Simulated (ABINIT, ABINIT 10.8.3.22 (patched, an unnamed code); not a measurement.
## H4C (I-43m): changed settings of a GW run in ABINIT

What do changed inputs do to GW on H4C (I-43m)?

Program: ABINIT 10.8.3.22 (patched build). Level of theory: LDA and many-body steps on it, plane waves. Results are calculated unless marked as measured.

Report form: the programs' logs are mostly left out.

### 1. The structure

It takes space group I-43m (No. 217, cubic). Conventional cell: a = 4.958 Å, b = 4.958 Å, c = 4.958 Å, α = 90.00°, β = 90.00°, γ = 90.00°. H has 1 C at 1.09 Å nearest. Nearest to C lie 4 H at 1.09 Å. Farther neighbours are not listed.

The cell and positions are those that the Materials Project relaxed with its own functionals (PBE, PBE+U or r2SCAN), kept fixed.

### 2. Screening, 4×4×4 mesh, 44 bands, screening to 114.3 eV

This step: ABINIT 10.8.3.22 (patched build); RPA screening on LDA, plane waves, norm-conserving pseudopotentials.

The RPA dielectric matrix is built and inverted for each q.

Contents of run.abi:

```
acell 3*1.0 Angstrom
rprim 
  -2.478924680900 2.478924680900 2.478924680900
  2.478924680900 -2.478924680900 2.478924680900
  2.478924680900 2.478924680900 -2.478924680900
ntypat 2
znucl 1 6
natom 5
typat 1 1 1 1 2
xred 
  0.000000000000 0.000000000000 0.746312870000
  0.746312870000 0.000000000000 0.000000000000
  0.000000000000 0.746312870000 0.000000000000
  0.253687130000 0.253687130000 0.253687130000
  0.000000000000 0.000000000000 0.000000000000
pp_dirpath "pseudos"
pseudos "H.upf, C.upf"
ecut 37
ngkpt 4 4 4
nshiftk 1
shiftk 0 0 0
kptopt 1
chksymbreak 0
istwfk *1
occopt 1
irdwfk 1
optdriver 3
nband 44
ecuteps 4.2
inclvkb 2
awtr 1
symchi 1
indata_prefix "in"
outdata_prefix "out"
tmpdata_prefix "tmp"
```

Launch:

```bash
> abinit run.abi > log
```

It took 10 s on 1 MPI rank of Arm Neoverse V2, shared host; peak memory 0.18 GiB.

Numbers from this step:

```
ε∞ with local fields, on this mesh, along the program's q direction : 1.608
the same without local fields                                       : 1.814
plasma frequency                                                    : 13.45 eV
plane waves in the screening matrix                                 : 177
```

Local fields lower ε∞ by 11 %.

### 3. Base

The self-energy is evaluated for the states that the input lists, and the levels follow from it, in one-shot runs by the linearised quasiparticle equation.

This step: G0W0 on LDA, plane waves, norm-conserving pseudopotentials.

run.abi: that of step 2 with these lines changed.

```diff
@@ -26,8 +26,15 @@
 irdwfk 1
-optdriver 3
+optdriver 4
 nband 44
+gwcalctyp 0
+ecutsigx 37
+symsigma 1
+nkptgw 1
+kptgw 
+  0.0000000000 0.0000000000 0.0000000000
+bdgw 
+  2 8
 ecuteps 4.2
-inclvkb 2
-awtr 1
-symchi 1
+irdscr 1
+ppmodel 1
 indata_prefix "in"
```

Launch:

```bash
> abinit run.abi > log
```

The job ended after 5 s (1 MPI rank; peak memory 0.19 GiB).

This step gave:

- G0W0 gap on the points computed: 11.67 eV
- starting gap on the mesh: 7.292 eV
- k of the valence top: 0, 0, 0
- k of the conduction bottom: 0, 0, 0
- Z at the valence top: 0.842
- Z at the conduction bottom: 0.898
- least direct G0W0 gap on the computed points: 11.67 eV

The gap on the mesh goes from 7.29 eV to 11.67 eV, a correction of +4.37 eV.

### 4. Exchange cutoff

run.abi: that of step 3 with these lines changed.

```diff
@@ -29,3 +29,3 @@
 gwcalctyp 0
-ecutsigx 37
+ecutsigx 74
 symsigma 1
```

Launch:

```bash
> abinit run.abi > log
```

Run time: 5.3 s. Hardware: 1 MPI rank; peak memory 0.22 GiB.

This step gave:

| Quantity | Value |
| --- | --- |
| G0W0 gap on the points computed | 11.67 eV |
| starting gap on the mesh | 7.292 eV |
| k of the valence top | 0, 0, 0 |
| k of the conduction bottom | 0, 0, 0 |
| Z at the valence top | 0.842 |
| Z at the conduction bottom | 0.898 |
| least direct G0W0 gap on the computed points | 11.67 eV |

### 5. Side by side

Times are wall times on 1 MPI rank of Arm Neoverse V2, shared host, good to a factor of about two. A run's time includes the screening step that it read.

```csv
run,mesh,bands,screening cutoff (eV),DFT gap (eV),gap on the mesh (eV),direct (eV),ε∞ used,time
base,4×4×4,44,114.3,7.292,11.667,11.667,1.61,15 s
exchange cutoff,4×4×4,44,114.3,7.292,11.667,11.667,1.61,15 s
```

### 6. Summary of results

* base: 11.667 eV
* exchange cutoff: 11.667 eV
* known limits: not at the basis limit

**Reading.** Exchange cutoff: no change against base (keys changed: ecutsigx). Bands and cutoff are finite, so the gap is not at the basis limit. The miss can reach some tenths of an eV and take either sign; the mesh is an error of its own. In the G0W0 runs levels were corrected at 1 k point alone, so a gap called «on the mesh» is the least over those, and an edge elsewhere would be missed.

[Paths, hosts, dates, memory and timing lines, banners, echoed tables and standing remarks are left out of the program output.]

[Logs are printed without paths, hosts, clocks, repeated set-up lines and the standing remarks that a program may print on its own settings, such as how far it seeks lower states.]

[Runs of the session that timed out or met a known fault of the program may be left out.]

[Hosts, paths, dates, database ids (printed as entryN), source tags and the programs' standing remarks are cut or masked in the printed files.]

[G0W0 gaps are taken among the corrected bands and points alone; a level outside them can change the order at an edge.]

[Where the unnamed code stands beside ABINIT at settings called matched, ABINIT's density can come from a denser mesh and the files from another edition; pairs whose starting gaps differed by over 0.03 eV were left out, so agreement reads better than it is.]
